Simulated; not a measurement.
## Band gap of NaTaO3 (Pnma) from density functionals to GW

Wanted: a ladder of band gaps for NaTaO3 (Pnma), from density functionals to G0W0.

Program: an electronic-structure code. Level of theory: density functionals, hybrids and G0W0, plane waves, PAW. Results are calculated unless marked as measured.

Report form: the programs' logs are mostly left out.

In doubt: masses and optical values from hybrid runs of this build are listed as unsure (steps 7, 8), which bears on the screening that GW takes from such a start.

### Step 1. The structure

It takes space group Pnma (No. 62, orthorhombic). Conventional cell: a = 5.521 Å, b = 7.789 Å, c = 5.477 Å, α = 90.00°, β = 90.00°, γ = 90.00°. Nearest to Na lie 9 O at 2.42 to 2.94 Å. Nearest to Ta lie 6 O at 1.98 Å. Nearest to O lie 2 Ta at 1.98 Å and 3 Na at 2.42 to 2.94 Å. Nearest to O lie 2 Ta at 1.98 Å and 3 Na at 2.43 to 2.74 Å. Farther neighbours and most contacts between anions are not listed.

The cell and positions come from the Crystallography Open Database and are kept as given unless a step says otherwise. Spin-orbit coupling is left out unless a step names it. The default PAW set here is soft_2. Its files were made with PBE.

### Step 2. LDA on the 4×4×4 mesh

Levels along a band path and on the mesh show where this functional puts the band edges.

This step: DFT, LDA, plane waves, PAW.

File input.yaml:

```yaml
crystal:
  lattice:
    - [5.5212, 0.0, 0.0]
    - [0.0, 7.789, 0.0]
    - [0.0, 0.0, 5.4768]
  atoms:
    - { symbol: Na, position: [0.518, 0.25, 0.0023] }
    - { symbol: Na, position: [0.482, 0.75, 0.9977] }
    - { symbol: Na, position: [0.982, 0.75, 0.5023] }
    - { symbol: Na, position: [0.018, 0.25, 0.4977] }
    - { symbol: Ta, position: [0.0, 0.0, 0.0] }
    - { symbol: Ta, position: [0.0, 0.5, 0.0] }
    - { symbol: Ta, position: [0.5, 0.0, 0.5] }
    - { symbol: Ta, position: [0.5, 0.5, 0.5] }
    - { symbol: O, position: [0.9899, 0.25, 0.9384] }
    - { symbol: O, position: [0.0101, 0.75, 0.0616] }
    - { symbol: O, position: [0.5101, 0.75, 0.4384] }
    - { symbol: O, position: [0.4899, 0.25, 0.5616] }
    - { symbol: O, position: [0.2845, 0.031, 0.2143] }
    - { symbol: O, position: [0.7155, 0.531, 0.7857] }
    - { symbol: O, position: [0.2155, 0.969, 0.7143] }
    - { symbol: O, position: [0.7845, 0.469, 0.2857] }
    - { symbol: O, position: [0.7155, 0.969, 0.7857] }
    - { symbol: O, position: [0.2845, 0.469, 0.2143] }
    - { symbol: O, position: [0.7845, 0.031, 0.2857] }
    - { symbol: O, position: [0.2155, 0.531, 0.7143] }
kpoints:
  mp_grid: { grid: [4, 4, 4] }
  band_path:
    path:
      - [[0.0, 0.0, 0.0], [0.5, 0.0, 0.0], [0.5, 0.5, 0.0], [0.0, 0.5, 0.0], [0.0, 0.0, 0.0], [0.0, 0.0, 0.5], [0.5, 0.0, 0.5], [0.5, 0.5, 0.5], [0.0, 0.5, 0.5], [0.0, 0.0, 0.5]]
      - [[0.5, 0.0, 0.0], [0.5, 0.0, 0.5]]
      - [[0.0, 0.5, 0.0], [0.0, 0.5, 0.5]]
      - [[0.5, 0.5, 0.0], [0.5, 0.5, 0.5]]
    npoints: 10
hamiltonian:
  xc: lda
scf:
  occupations: { method: fermi_dirac, width: 0.02 }
  n_extra_bands: 10
output:
  eigenvalues: true
```

Started as:

```sh
$ dft run input.yaml --threads 24 --pin off --max-ram 82944MiB --backend cuda --events-out ev --progress --plain --runs-dir out --devices 1 --max-vram 78GiB
```

It took 2.3 s on 1 × NVIDIA GB200 (shared by 2 runs) with 24 threads of Arm Neoverse V2, shared host; peak memory 1.1 GiB.

This step gave:

| Property | Result |
| --- | --- |
| filled bands | 80 |
| gap | 2.591 eV |
| valence top at | Γ |
| conduction bottom at | Γ |
| least direct gap | 2.591 eV |

Over mesh and path the gap is 2.591 eV, direct, at k = Γ.

### Step 3. LDA+SOC on the 4×4×4 mesh

This run has two-component orbitals with spin-orbit coupling.

This step: DFT, LDA with spin-orbit coupling, plane waves, PAW.

input.yaml, the sections that differ from step 2:

```yaml
kpoints:
  mp_grid: { grid: [4, 4, 4] }
  band_path:
    path:
      - [0.0, 0.0, 0.0]
      - [0.5, 0.0, 0.0]
      - [0.5, 0.5, 0.0]
      - [0.0, 0.5, 0.0]
      - [0.0, 0.0, 0.5]
      - [0.5, 0.0, 0.5]
      - [0.5, 0.5, 0.5]
      - [0.0, 0.5, 0.5]
    npoints: 1
scf:
  occupations: { method: fixed }
  n_extra_bands: 20
magnetization:
  noncollinear: true
  spin_orbit: true
# crystal, hamiltonian, output: as in step 2
```

The job ended after 3.1 s (1 × NVIDIA GB200 (shared by 2 runs) with 24 threads; peak memory 1.6 GiB).

This step gave:

```
gap                  : 2.473 eV
valence top at       : Γ
conduction bottom at : Γ
least direct gap     : 2.473 eV
```

Over mesh and listed points the gap is 2.473 eV, direct, at k = Γ. LDA+SOC against LDA: 2.473 − 2.591 = −0.118 eV, with the same mesh, set of files (read in its fully relativistic form for the spin-orbit run) and cutoff, and both edges at the same k points. The spin-orbit run sees mesh and listed points alone, so its gap is an upper bound: the coupling can move an edge off these points, and the change over the zone, its sign included where it is small, is not known.

### Step 4. HSE06 on the 4×2×4 mesh

HSE06 mixes in a quarter of exact exchange at short range.

This step: DFT, HSE06, plane waves, PAW.

Edit input.yaml of step 3 so:

```diff
@@ -27,3 +27,3 @@
 kpoints:
-  mp_grid: { grid: [4, 4, 4] }
+  mp_grid: { grid: [4, 2, 4] }
   band_path:
@@ -40,9 +40,6 @@
 hamiltonian:
-  xc: lda
+  xc: hse06
 scf:
   occupations: { method: fixed }
-  n_extra_bands: 20
-magnetization:
-  noncollinear: true
-  spin_orbit: true
+  n_extra_bands: 10
 output:
```

The job ended after 16 s (1 × NVIDIA GB200 (shared by 2 runs) with 24 threads; peak memory 2.2 GiB).

This step gave:

| Item | Value |
| --- | --- |
| gap | 4.126 eV |
| valence top at | Γ |
| conduction bottom at | Γ |
| least direct gap | 4.126 eV |
| exact-exchange fraction | 0.25 |

Over mesh and listed points the gap is 4.126 eV, direct, at k = Γ. HSE06 against LDA: 4.126 − 2.591 = +1.535 eV. The runs also differ in mesh (4×4×4 and 4×2×4), so how much of this comes from the functional alone is not known.

### Step 5. PBE0 on the 4×2×4 mesh

PBE0 mixes in a quarter of exact exchange at all distances.

This step: DFT, PBE0, plane waves, PAW.

Edit input.yaml of step 4 so:

```diff
@@ -40,3 +40,3 @@
 hamiltonian:
-  xc: hse06
+  xc: pbe0
 scf:
```

Wall time 16 s (1 × NVIDIA GB200 (shared by 2 runs) with 24 threads); peak memory 2.2 GiB; 2.7 min of CPU time.

Numbers from this step:

- gap: 4.881 eV
- valence top at: Γ
- conduction bottom at: Γ
- least direct gap: 4.881 eV
- exact-exchange fraction: 0.25

Over mesh and listed points the gap is 4.881 eV, direct, at k = Γ. PBE0 against HSE06: 4.881 − 4.126 = +0.755 eV, with the same mesh, files and cutoff, and both edges at the same k points.

### Step 6. G0W0@LDA, 2×2×2 mesh, 982 empty bands, screening to 150 eV

G0W0 replaces the xc potential by a self-energy built once from the orbitals of the start. Levels are corrected in the window of bands that the input names, at points of the mesh.

This step: G0W0 on LDA, plane waves, PAW.

Edit input.yaml of step 5 so:

```diff
@@ -27,20 +27,12 @@
 kpoints:
-  mp_grid: { grid: [4, 2, 4] }
-  band_path:
-    path:
-      - [0.0, 0.0, 0.0]
-      - [0.5, 0.0, 0.0]
-      - [0.5, 0.5, 0.0]
-      - [0.0, 0.5, 0.0]
-      - [0.0, 0.0, 0.5]
-      - [0.5, 0.0, 0.5]
-      - [0.5, 0.5, 0.5]
-      - [0.0, 0.5, 0.5]
-    npoints: 1
+  mp_grid: { grid: [2, 2, 2] }
 hamiltonian:
-  xc: pbe0
+  xc: lda
 scf:
   occupations: { method: fixed }
-  n_extra_bands: 10
-output:
-  eigenvalues: true
+gw:
+  n_empty_bands: 982
+  ecut_chi: 150.0
+  qp_bands: [v4, c4]
+  qp_kpoints: band_edges
+  screening: { model: contour_deformation }
```

Wall time 14 s (1 × NVIDIA GB200 (shared by 2 runs) with 24 threads); peak memory 3 GiB; 42 s of CPU time.

Numbers from this step:

| Property | Result |
| --- | --- |
| bands summed | 1062 |
| RPA ε∞ on this mesh (eigenvalues) | 5.620, 6.143, 6.425 |
| plane waves in the screening matrix | 999 |
| G0W0 gap over the corrected points | 3.987 eV |
| k of the valence top | 0, 0, 0 |
| k of the conduction bottom | 0, 0, 0 |
| starting gap on the mesh | 2.554 eV |
| Z at the valence top | 0.7251 |
| Z at the conduction bottom | 0.7880 |
| least direct G0W0 gap over the corrected points | 3.987 eV |

Over all 8 irreducible mesh points the G0W0 gap is 3.987 eV, direct, at k = Γ. The LDA gap of this run on the mesh is 2.554 eV. The two states that bound the G0W0 gap lie that far apart at the start, so the correction of the gap is 3.987 − 2.554 = +1.433 eV.

### Step 7. G0W0@HSE06, 2×2×2 mesh, 456 empty bands, screening to 90 eV

This step: G0W0 on HSE06, plane waves, PAW.

Edit input.yaml of step 6 so:

```diff
@@ -29,3 +29,3 @@
 hamiltonian:
-  xc: lda
+  xc: hse06
 scf:
@@ -33,4 +33,4 @@
 gw:
-  n_empty_bands: 982
-  ecut_chi: 150.0
+  n_empty_bands: 456
+  ecut_chi: 90
   qp_bands: [v4, c4]
```

Wall time 25 s (1 × NVIDIA GB200 (shared by 2 runs) with 24 threads); peak memory 2.4 GiB.

Numbers from this step:

| Item | Value |
| --- | --- |
| bands summed | 536 |
| RPA ε∞ on this mesh (eigenvalues) | 4.010, 4.193, 4.294 |
| plane waves in the screening matrix | 477 |
| G0W0 gap over the corrected points | 4.442 eV |
| k of the valence top | 0, 0, 0 |
| k of the conduction bottom | 0, 0, 0 |
| starting gap on the mesh | 4.105 eV |
| Z at the valence top | 0.7744 |
| Z at the conduction bottom | 0.8257 |
| least direct G0W0 gap over the corrected points | 4.442 eV |

Over all 8 irreducible mesh points the G0W0 gap is 4.442 eV, direct, at k = Γ. The HSE06 gap of this run on the mesh is 4.105 eV. The two states that bound the G0W0 gap lie that far apart at the start, so the correction of the gap is 4.442 − 4.105 = +0.337 eV. G0W0@HSE06 against G0W0@LDA with 536 bands (a further run, in the table below): 4.442 − 3.935 = +0.507 eV, with the same mesh, files and cutoffs, and both edges at the same k points.

### Step 8. G0W0@PBE0, 2×2×2 mesh, 456 empty bands, screening to 90 eV

This step: G0W0 on PBE0, plane waves, PAW.

Edit input.yaml of step 7 so:

```diff
@@ -29,3 +29,3 @@
 hamiltonian:
-  xc: hse06
+  xc: pbe0
 scf:
```

Run time: 27 s. Hardware: 1 × NVIDIA GB200 (shared by 2 runs) with 24 threads; peak memory 2.4 GiB; 78 s of CPU time.

Numbers from this step:

* bands summed: 536
* RPA ε∞ on this mesh (eigenvalues): 3.745, 3.891, 3.972
* plane waves in the screening matrix: 477
* G0W0 gap over the corrected points: 4.677 eV
* k of the valence top: 0, 0, 0
* k of the conduction bottom: 0, 0, 0
* starting gap on the mesh: 4.865 eV
* Z at the valence top: 0.7876
* Z at the conduction bottom: 0.8366
* least direct G0W0 gap over the corrected points: 4.677 eV

Over all 8 irreducible mesh points the G0W0 gap is 4.677 eV, direct, at k = Γ. The PBE0 gap of this run on the mesh is 4.865 eV. The two states that bound the G0W0 gap lie that far apart at the start, so the correction of the gap is 4.677 − 4.865 = −0.188 eV. G0W0@PBE0 against G0W0@HSE06 with 536 bands: 4.677 − 4.442 = +0.235 eV, with the same mesh, files and cutoffs, and both edges at the same k points. The program's warnings for this run: coarse exchange mesh.

### Step 9. All levels together

Each gap is the least one over the points named; times are wall times on shared hosts, not benchmarks. A G0W0 time includes the run's own self-consistent start. Runs with listed points see these and the mesh alone, so an edge that moves elsewhere is missed. Rows marked * are further runs, not shown as steps, whose inputs differ from the G0W0 step on the same start in the columns given; solver thresholds can differ too.

| level | mesh | files, cutoff | bands summed, screening | points | gap (eV) | valence top | conduction bottom | least direct gap (eV) | time |
| --- | --- | --- | --- | --- | --- | --- | --- | --- | --- |
| LDA | 4×4×4 | soft_2 PAW, 420 eV | - | mesh and path | 2.591 | Γ | Γ | 2.591 | 2.3 s |
| LDA+SOC | 4×4×4 | soft_2 PAW, 420 eV | - | mesh and listed points | 2.473 | Γ | Γ | 2.473 | 3.1 s |
| HSE06 | 4×2×4 | soft_2 PAW, 420 eV | - | mesh and listed points | 4.126 | Γ | Γ | 4.126 | 16 s |
| PBE0 | 4×2×4 | soft_2 PAW, 420 eV | - | mesh and listed points | 4.881 | Γ | Γ | 4.881 | 16 s |
| G0W0@LDA* | 2×2×2 | soft_2 PAW, 420 eV | 241, 45 eV | all 8 irreducible mesh points | 4.147 | Γ | Γ | 4.147 | 3 s |
| G0W0@LDA* | 2×2×2 | soft_2 PAW, 420 eV | 536, 90 eV | all 8 irreducible mesh points | 3.935 | Γ | Γ | 3.935 | 5 s |
| G0W0@LDA | 2×2×2 | soft_2 PAW, 420 eV | 1062, 150 eV | all 8 irreducible mesh points | 3.987 | Γ | Γ | 3.987 | 14 s |
| G0W0@HSE06 | 2×2×2 | soft_2 PAW, 420 eV | 536, 90 eV | all 8 irreducible mesh points | 4.442 | Γ | Γ | 4.442 | 25 s |
| G0W0@PBE0 | 2×2×2 | soft_2 PAW, 420 eV | 536, 90 eV | all 8 irreducible mesh points | 4.677 | Γ | Γ | 4.677 | 27 s |

### Step 10. Results

```
LDA, over mesh and path                                          : 2.591 eV
LDA+SOC, over mesh and listed points                             : 2.473 eV
HSE06, over mesh and listed points                               : 4.126 eV
PBE0, over mesh and listed points                                : 4.881 eV
G0W0@LDA (1062 bands, 2×2×2), over all 8 irreducible mesh points : 3.987 eV
G0W0@HSE06, over all 8 irreducible mesh points                   : 4.442 eV
G0W0@PBE0, over all 8 irreducible mesh points                    : 4.677 eV
known limits                                                     : finite bands, screening cutoff and k mesh; no spin-orbit coupling in G0W0
```

What this shows: The rows run from 2.473 eV (LDA+SOC) to 4.881 eV (PBE0). They differ in mesh, bands and screening cutoff of G0W0 and the points over which the gap was sought as well as in level, so only pairs that share these are like for like. LDA+SOC against LDA: 2.473 − 2.591 = −0.118 eV, with the same mesh, set of files (read in its fully relativistic form for the spin-orbit run) and cutoff, and both edges at the same k points. The spin-orbit run sees mesh and listed points alone, so its gap is an upper bound: the coupling can move an edge off these points, and the change over the zone, its sign included where it is small, is not known. PBE0 against HSE06: 4.881 − 4.126 = +0.755 eV, with the same mesh, files and cutoff, and both edges at the same k points. G0W0@HSE06 against G0W0@LDA with 536 bands: 4.442 − 3.935 = +0.507 eV, with the same mesh, files and cutoffs, and both edges at the same k points. G0W0@PBE0 against G0W0@HSE06 with 536 bands: 4.677 − 4.442 = +0.235 eV, with the same mesh, files and cutoffs, and both edges at the same k points. G0W0@LDA (1062 bands, 2×2×2) moves the gap of its own start on the mesh by 3.987 − 2.554 = +1.433 eV, between the same two levels. Both edges that LDA shows over mesh and path lie at k points where levels were corrected. Levels at other points were not corrected, so a lower G0W0 gap elsewhere in the zone is not ruled out. G0W0@HSE06 moves the gap of its own start on the mesh by 4.442 − 4.105 = +0.337 eV, between the same two levels. Both edges that HSE06 shows over mesh and listed points lie at k points where levels were corrected. Levels at other points were not corrected, so a lower G0W0 gap elsewhere in the zone is not ruled out. G0W0@PBE0 moves the gap of its own start on the mesh by 4.677 − 4.865 = −0.188 eV, between the same two levels. Both edges that PBE0 shows over mesh and listed points lie at k points where levels were corrected. Levels at other points were not corrected, so a lower G0W0 gap elsewhere in the zone is not ruled out. What spin-orbit coupling does to the G0W0 levels was not computed, so no sum with the G0W0 gap is formed. For G0W0@LDA: from 241 bands and 45 eV to 1062 bands and 150 eV the gap moves by 3.987 − 4.147 = −0.160 eV (rung by rung 4.147, 3.935, 3.987 eV); bands and screening cutoff rise together, so their parts are not told apart. The gap turns back along the series (4.147, 3.935, 3.987 eV), so no line is drawn and the limit is not known. The other G0W0 rows are shown at one basis each (536 bands), so their distance from the limit is not known here. For G0W0@PBE0: the program's warnings for this run: coarse exchange mesh. The G0W0 runs are scalar-relativistic. No pair of G0W0 runs that differ in the mesh alone is shown (2×2×2 is a supercell whose nearest images lie 11 Å apart), so the error from the mesh is not known here. G0W0@LDA runs of this series with other atomic data on the same mesh, not shown as steps, give 3.954 eV (hard PAW, 930 eV, 564 bands, screening to 90 eV; the table's row with the same empty bands and screening cutoff has 3.935 eV); where bands and cutoffs differ too, the part of the files is not isolated.

[Paths, hosts, dates, memory and timing lines, banners, echoed tables and standing remarks are left out of the program output.]

[Logs are printed without paths, hosts, clocks, repeated set-up lines and the standing remarks that a program may print on its own settings, such as how far it seeks lower states.]

[Runs of the session that timed out or met a known fault of the program may be left out.]

[Cells called generated may have been cut or substituted from an entry of the Crystallography Open Database or the Materials Project.]

[Hosts, paths, dates, database ids (printed as entryN), source tags and the programs' standing remarks are cut or masked in the printed files.]

[Where an RPA ε∞ is given, it is that of the G0W0 mesh and is not shown converged in it. Names of k-points follow the symmetry that the program found, which can be lower than the space group named. Band edges on a path are those of the sampled points; other points can move an edge, and change direct to indirect where valleys lie close.]

[Hybrid gaps are those of their k-mesh and are not shown converged in it.]
